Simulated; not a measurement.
# Collinear magnetic orders of YCo2Ge2

Wanted: the moments of YCo2Ge2 and the energy of each order that was tried.

Calculated with an electronic-structure code; PBEsol; plane-wave spin-polarised DFT, collinear, default PAW files, self-consistent single point.

**1. The starting structure**

The structure is tetragonal, space group I4/mmm (No. 139). Conventional cell: a = 3.970 Å, b = 3.970 Å, c = 10.060 Å, α = 90.00°, β = 90.00°, γ = 90.00°. Y has 8 Ge at 3.09 Å and 8 Co at 3.20 Å nearest. Co has 4 Ge at 2.33 Å and 4 Co at 2.81 Å and 4 Y at 3.20 Å nearest. Nearest to Ge lie 4 Co at 2.33 Å and 1 Ge at 2.59 Å and 4 Y at 3.09 Å. Farther neighbours are not listed.

**2. Start 1: ferro ++**

A self-consistent run from these starting moments shows which magnetic state they lead to.

All moments start parallel, the simplest order.

Contents of input.yaml:

```yaml
crystal:
  lattice:
    - [-1.985, 1.985, 5.03]
    - [1.985, -1.985, 5.03]
    - [1.985, 1.985, -5.03]
  atoms:
    - { symbol: "Y", position: [0.0, 0.0, 0.0] }
    - { symbol: Co, position: [0.75, 0.25, 0.5], spin: 2.0 }
    - { symbol: Co, position: [0.25, 0.75, 0.5], spin: 2.0 }
    - { symbol: Ge, position: [0.62888054, 0.62888054, 0.0] }
    - { symbol: Ge, position: [0.37111946, 0.37111946, 0.0] }
magnetization:
  spin_polarized: true
kpoints:
  mp_grid: { grid: [14, 14, 14] }
hamiltonian:
  xc: pbesol
scf:
  occupations: { method: fermi_dirac, width: 0.05 }
checkpoint:
  write: ground.run
  compress: false
  write_wavefunctions: false
  write_every: 100000
output:
  write_density: true
  write_potential: true
  elf: true
  volumetric_format: npy
```

On the command line:

```
> dft run input.yaml --threads 8 --pin off --max-ram 15360MiB --backend cpu --events-out ev --progress --plain --runs-dir out
```

Numbers of over 12 decimals in the logs are rounded to 6 here.

Log:

```text
Engine: dft, aarch64-unknown-linux-gnu
Pseudopotentials: kind: paw
Pseudopotential: Y, paw, valence charge 11, recommended cutoff 420 eV (normal), Y.paw
Pseudopotential: Co, paw, valence charge 17, recommended cutoff 420 eV (normal), Co.paw
Pseudopotential: Ge, paw, valence charge 14, recommended cutoff 420 eV (normal), Ge.paw
Functional definition: PBEsol
  exchange = pbesol_x
  correlation = pbesol_c
Crystal: 5 atoms, lattice volume = 79.277 Å³
Basis set: ecut = 420 eV, 1581 PW (Γ)
Bands: 47, of which v1, the nominal top of the filled ones, is band 37 counted from 1 (36 counted from 0)
Symmetry: 16 space group operations
Space group: I4/mmm (ITA 139), of the structure as read, at distance tolerance 4.3e-5 Å
Magnetic group: BNS 139.531 (UNI 1191), of the structure as read, at distance tolerance 4.3e-5 Å
k-points: 244 of 2744
Non-local potential: Y, projectors of the file, l = 0: 3, l = 1: 2, l = 2: 2, l = 3: 1
Non-local potential: Co, projectors of the file, l = 0: 3, l = 1: 2, l = 2: 3, l = 3: 1
Non-local potential: Ge, projectors of the file, l = 0: 2, l = 1: 2, l = 2: 3, l = 3: 1
PAW form: soft (Blöchl's): semilocal exchange-correlation on the pseudo side does not see the compensation charge
PAW frozen core: Y, regenerated for the run's functional, and the local potential with it (the file was generated under x = pbe(κ = 0.804, μ = 0.219515), c = pbe(β = 0.066725))
PAW frozen core: Co, regenerated for the run's functional, and the local potential with it (the file was generated under x = pbe(κ = 0.804, μ = 0.219515), c = pbe(β = 0.066725))
PAW frozen core: Ge, regenerated for the run's functional, and the local potential with it (the file was generated under x = pbe(κ = 0.804, μ = 0.219515), c = pbe(β = 0.066725))
PAW one-centre angular grid: Y, 590 points (default); XC on 64 Gauss nodes
PAW one-centre angular grid: Co, 590 points (default); XC on 64 Gauss nodes
PAW one-centre angular grid: Ge, 590 points (default); XC on 64 Gauss nodes
Initial density: superposition of atomic densities (chi_scale 0.1, normalization cell, long waves kept (reshape's long-wave potential 0.00 eV rms))
Starting moments: Σ|m| = 4 μB on 2 of 5 sites
Initial wavefunctions: pseudopotential atomic-orbital guess
Functional: x = pbesol(κ = 0.804, μ = 0.123457), c = pbesol(β = 0.046)
SCF iter   1: F=—  HF=-22492.283345 eV  |F-HF|=—  |Δ(HF+E_count)|=         —  Δρ=1.73e-1 (↑1.73e-1 ↓5.72e-2)  dr2=8.47e0  dr2_m=9.08e0  M=0.632 μB ∫|m|=1.003 μB  β_m=0.30  ethr=3.10e-3  ⟨swp⟩=5.8  Hψ=74917  notcnv=0  defer=28
Mixer restart at iter 1: flushing history
preconditioner: auto → Kerker (q_TF=auto, 2.691 Å⁻¹)  [metal: Δε(μ)=0.001 eV  Ē_g=16.022 eV  σ=0.050 eV  W_gap=0.01  n_scr=32 (ndim 8)  ℏωp=30.9 eV  f_vac=0.000  D(μ)=3.88/eV (n_scr^D=32)]
spin=Collinear: Kerker preconditioning applied to the charge; magnetization (m = ρ↑ − ρ↓) channel mixes plain (no charge-response kernel on spin).
SCF iter   2: F=—  HF=-22488.884488 eV  |F-HF|=—  |Δ(HF+E_count)|=    3.40e0  Δρ=8.02e-2 (↑7.44e-2 ↓8.02e-2)  dr2=4.27e-1  dr2_m=4.22e0  M=0.712 μB ∫|m|=1.021 μB  β_m=0.44  ethr=3.10e-3  ⟨swp⟩=2.1  Hψ=44758  notcnv=0  defer=979
SCF iter   3: F=—  HF=-22490.552179 eV  |F-HF|=—  |Δ(HF+E_count)|=    1.67e0  Δρ=5.03e-2 (↑4.63e-2 ↓5.03e-2)  dr2=3.71e-1  dr2_m=1.64e0  M=0.494 μB ∫|m|=0.728 μB  β_m=0.72  ethr=5.86e-4  ⟨swp⟩=2.8  Hψ=48005  notcnv=0  defer=989
SCF iter   4: F=—  HF=-22491.627115 eV  |F-HF|=—  |Δ(HF+E_count)|=    1.07e0  Δρ=2.33e-2 (↑2.33e-2 ↓2.09e-2)  dr2=1.75e0  dr2_m=1.80e-3  M=0.335 μB ∫|m|=0.426 μB  β_m=0.73  ethr=5.08e-4  ⟨swp⟩=3.0  Hψ=46134  notcnv=0  defer=984
SCF iter   5: F=—  HF=-22491.375665 eV  |F-HF|=—  |Δ(HF+E_count)|=   2.51e-1  Δρ=1.20e-2 (↑1.20e-2 ↓4.60e-3)  dr2=9.70e-2  dr2_m=1.37e-2  M=0.161 μB ∫|m|=0.224 μB  β_m=0.76  ethr=5.08e-4  ⟨swp⟩=3.0  Hψ=45220  notcnv=0  defer=977
SCF iter   6: F=—  HF=-22491.406869 eV  |F-HF|=—  |Δ(HF+E_count)|=   3.12e-2  Δρ=1.22e-2 (↑1.22e-2 ↓5.51e-3)  dr2=1.44e-1  dr2_m=9.13e-3  M=0.116 μB ∫|m|=0.165 μB  β_m=0.88  ethr=1.33e-4  ⟨swp⟩=2.0  Hψ=43023  notcnv=0  defer=984
SCF iter   7: F=—  HF=-22491.426656 eV  |F-HF|=—  |Δ(HF+E_count)|=   1.98e-2  Δρ=2.37e-3 (↑2.37e-3 ↓1.14e-3)  dr2=2.30e-3  dr2_m=2.07e-3  M=0.081 μB ∫|m|=0.113 μB  β_m=0.94  ethr=1.33e-4  ⟨swp⟩=2.0  Hψ=32602  notcnv=0  defer=984
SCF iter   8: F=—  HF=-22491.427768 eV  |F-HF|=—  |Δ(HF+E_count)|=   1.11e-3  Δρ=2.33e-3 (↑2.33e-3 ↓5.67e-4)  dr2=3.71e-3  dr2_m=1.33e-3  M=0.056 μB ∫|m|=0.077 μB  β_m=0.94  ethr=3.15e-6  ⟨swp⟩=1.8  Hψ=31107  notcnv=0  defer=978
SCF iter   9: F=—  HF=-22491.428116 eV  |F-HF|=—  |Δ(HF+E_count)|=   3.48e-4  Δρ=1.05e-3 (↑1.05e-3 ↓3.69e-4)  dr2=1.16e-3  dr2_m=1.13e-4  M=0.023 μB ∫|m|=0.031 μB  β_m=0.97  ethr=3.15e-6  ⟨swp⟩=1.5  Hψ=25896  notcnv=0  defer=978
[...]
SCF 1 converged in 15 iterations: F = -22491.428108 eV  dr2 = 9.22e-11
  greatest PAW one-centre occupation: 1.001 electrons in one spin orbital (limit 2), on the Co atom at site 2 (counted from 0), in its partial waves of l = 1
Starting moments: Σ|m| = 7 μB on 3 of 5 sites
[...]
preconditioner: auto → Kerker (q_TF=auto, 2.691 Å⁻¹)  [metal: Δε(μ)=0.001 eV  Ē_g=16.158 eV  σ=0.050 eV  W_gap=0.00  n_scr=32 (ndim 8)  ℏωp=30.9 eV  f_vac=0.000  D(μ)=5.04/eV (n_scr^D=44)]
spin=Collinear: Kerker preconditioning applied to the charge; magnetization (m = ρ↑ − ρ↓) channel mixes plain (no charge-response kernel on spin).
[...]
spin-set hold released at iteration 14 (site moments contracting): the magnetisation degrees of freedom join the quasi-Newton model from the next iteration; the mixer history was flushed
[...]
SCF iter  19: F=—  HF=-22491.427682 eV  |F-HF|=—  |Δ(HF+E_count)|=   1.61e-3  Δρ=1.44e-3 (↑5.46e-4 ↓1.44e-3)  dr2=1.91e-3  dr2_m=2.85e-4  M=0.103 μB ∫|m|=0.132 μB  β_m=0.92  ethr=2.45e-6  ⟨swp⟩=2.0  Hψ=34636  notcnv=0  defer=982
SCF iter  20: F=—  HF=-22491.428132 eV  |F-HF|=—  |Δ(HF+E_count)|=   4.50e-4  Δρ=4.34e-4 (↑3.99e-4 ↓4.34e-4)  dr2=2.50e-4  dr2_m=2.93e-5  M=0.033 μB ∫|m|=0.042 μB  β_m=0.77  ethr=2.45e-6  ⟨swp⟩=2.9  Hψ=38904  notcnv=0  defer=982
SCF iter  21: F=—  HF=-22491.428101 eV  |F-HF|=—  |Δ(HF+E_count)|=   3.07e-5  Δρ=2.41e-4 (↑2.41e-4 ↓2.38e-4)  dr2=1.13e-4  dr2_m=4.19e-6  M=0.007 μB ∫|m|=0.008 μB  β_m=0.89  ethr=3.43e-7  ⟨swp⟩=2.0  Hψ=36579  notcnv=0  defer=982
SCF iter  22: F=—  HF=-22491.428120 eV  |F-HF|=—  |Δ(HF+E_count)|=   1.86e-5  Δρ=2.45e-4 (↑2.45e-4 ↓2.24e-4)  dr2=1.25e-4  dr2_m=1.02e-6  M=0.005 μB ∫|m|=0.006 μB  β_m=0.94  ethr=1.55e-7  ⟨swp⟩=1.1  Hψ=23347  notcnv=0  defer=982
SCF iter  23: F=—  HF=-22491.428107 eV  |F-HF|=—  |Δ(HF+E_count)|=   1.32e-5  Δρ=4.19e-5 (↑4.19e-5 ↓1.92e-5)  dr2=6.56e-7  dr2_m=4.58e-7  M=0.004 μB ∫|m|=0.005 μB  β_m=0.84  ethr=1.55e-7  ⟨swp⟩=2.2  Hψ=27748  notcnv=0  defer=982
SCF iter  24: F=—  HF=-22491.428109 eV  |F-HF|=—  |Δ(HF+E_count)|=   2.04e-6  Δρ=6.29e-5 (↑5.37e-5 ↓6.29e-5)  dr2=8.78e-6  dr2_m=2.24e-8  M=0.001 μB ∫|m|=0.001 μB  β_m=0.84  ethr=8.98e-10  ⟨swp⟩=2.1  Hψ=40181  notcnv=0  defer=982
SCF iter  25: F=—  HF=-22491.428108 eV  |F-HF|=—  |Δ(HF+E_count)|=   6.26e-7  Δρ=1.99e-5 (↑1.59e-5 ↓1.99e-5)  dr2=8.72e-7  dr2_m=3.59e-9  M=0.000 μB ∫|m|=0.001 μB  β_m=0.92  ethr=8.98e-10  ⟨swp⟩=2.0  Hψ=30555  notcnv=0  defer=982
iter 26 did not close the SCF: its close was put off for a magnetic moment that had not settled (scf_convergence_deferred on its scf_iter line)
SCF iter  26: F=-22491.428108 eV  HF=-22491.428108 eV  |F-HF|=4.26e-9  |Δ(HF+E_count)|=   6.47e-8  Δρ=2.56e-6 (↑2.56e-6 ↓7.68e-7)  dr2=5.57e-9  dr2_m=7.82e-10  M=0.000 μB ∫|m|=0.000 μB  β_m=0.96  ethr=1.37e-10  ⟨swp⟩=1.9  Hψ=55177  notcnv=0
SCF iter  27: F=-22491.428108 eV  HF=-22491.428108 eV  |F-HF|=4.37e-10  |Δ(HF+E_count)|=  4.55e-10  Δρ=6.07e-7 (↑3.86e-7 ↓6.07e-7)  dr2=5.17e-10  dr2_m=4.62e-11  M=-0.000 μB ∫|m|=0.000 μB  ethr=7.63e-12  ⟨swp⟩=1.0  Hψ=56903  notcnv=0
SCF 2 converged in 27 iterations: F = -22491.428108 eV  dr2 = 5.17e-10
WARN: the starting moments were not kept: the SCF closed with an absolute magnetisation of 1.2e-5 μB, where they sum to 4 μB in size (2 sites). That is at most 0.1 of that sum. Measured as dr2_m measures the in/out step, that magnetisation stands 1.4e-10 eV from none, at or under the dr2_threshold of 1.0e-7 eV: it is no larger than a step whose dr2_m would equal this threshold. The system may hold no moment; this SCF [...]
SCF converged after 15 iterations
Magnetization: -0.0000 μB (36.5000 up, 36.5000 down)
Absolute magnetization: 0.0000 μB (∫|ρ↑−ρ↓|, with the PAW one-centre terms)
Spin contamination: 0.0000 ħ² per cell (⟨S²⟩ above its minimum at these occupations)
Per-site moments (μB) at R_I (Å): [(-9.001572971821107e-8, 1.275517), (-5.031364484067527e-6, 0.960769), (-5.03136448402988e-6, 0.960769), (9.231547012243767e-8, 0.960769), (9.231547002338482e-8, 0.960769)]
Free energy (F): -22491.428108 eV
Harris-Foulkes:  -22491.428108 eV  (|F-HF|=8.00e-11)
Internal energy: -22491.398459 eV  (E = F + TS)
E sigma→0 (E₀):  -22491.413284 eV
Entropy (-TS):   -0.029649 eV (-5.930 meV/atom)
Fermi energy:    14.284641 eV
--- Per-component energies (eV) ---
  E_band       = -825.909397
  E_kinetic    = 1442.773373
  E_local      = -12430.659400  (includes V_loc(G=0)·N_el)
  E_nonlocal   = 1810.556556
  E_hartree    = 5379.142937
  E_xc         = -640.439591
  E_vxc        = -741.092422  (∫ρ·V_xc dr)
  E_paw        = -9702.519725  (= ΣΔE_a)
  E_vpaw       = -1665.774659  (= ΣTr[D̂ρ^β])
  E_aug_tail   = 0.000632  (compensation charges beyond the density's cutoff)
  E_ewald      = -8352.614725
  E_core_change = 2.361484  (= ΣΔE_core)
  E_smearing   = -0.029649  (= −TS)
  E_closure    = -0.000000  (closes the sum)
  Σ components = -22491.428108   (vs F -22491.428108, Δ=0.00e0)
--- Band table (eV; the first three rows and the last of 488) ---
  k-point 0 ↑: bands = [... 33 lower, 13.4941, 13.4941, 13.5994, 13.8433, 14.1027, 16.6246, 16.6246, 17.2123, ... 6 higher]
  k-point 1 ↑: bands = [... 33 lower, 13.4298, 13.4657, 13.5492, 13.8325, 14.2177, 15.8064, 16.8060, 17.6301, ... 6 higher]
  k-point 2 ↑: bands = [... 33 lower, 13.3147, 13.3913, 13.4199, 13.8192, 14.3693, 15.0089, 17.2695, 17.8684, ... 6 higher]
  k-point 243 ↓: bands = [... 33 lower, 13.8818, 13.8818, 14.1026, 14.4487, 15.1149, 17.0844, 17.0844, 17.1104, ... 6 higher]
```

It took 56 s on 8 threads of Arm Neoverse V2, shared host; peak memory 1.5 GiB; 7 min of CPU time.

The site moment vanishes on all atoms.

The run ends non-magnetic by the rule used here (no moment over 0.15 μB; the largest is 0.000).

Valence density in the ac plane of the conventional cell at fractional y = 0.000, with atoms of Y and Co and Ge within 0.2 Å of it. It is the smooth field of the valence electrons, not physical close to the nuclei.

Ten steps, logarithmic in the rise over the least value, from '_' (0 e/Å³) to '@' (40 e/Å³), each cell a mean:
```
====--..____________..::====
----::________________..::--
____________________________
__________........__________
________..--++**++::..______
______..::**@@@@%%==..______
........::++%%%%##==........
++==::....::--==--::....--++
@@##--....__________..::++@@
%%**--..____________....==##
::::..________________....::
....______________________..
....____________________....
==--....______________..::==
@@##--..____________..::++%%
@@**--................::==%%
--::....::--++**++::....::--
........--**@@@@%%==....__..
________::++%%%%##==..______
________..::--==--..________
____________________________
....____________________....
====--..______________::--==
======::____________..--====
```
Columns run along a (4.0 Å), rows up along c (10.1 Å), edges of the conventional cell, whose origin can differ from the input's. Atoms in or near the plane, at fractional coordinates: Y at (0.00, 0.00), Co at (0.50, 0.75), Co at (0.50, 0.25), Ge at (0.00, 0.63), Ge at (0.00, 0.37).

(Part 1 of 2 ends here.)

[Logs and program files are shortened in this print: banners, set-up blocks, solver, clock and traceback lines can be left out without a mark of their own.]

[Logs are printed without paths, hosts, clocks, repeated set-up lines and the standing remarks that a program may print on its own settings, such as how far it seeks lower states.]

[Hosts, paths, dates, database ids (printed as entryN), source tags and the programs' standing remarks are cut or masked in the printed files.]

[Where a cell is said to come from a database of computed structures, the database is the Materials Project.]
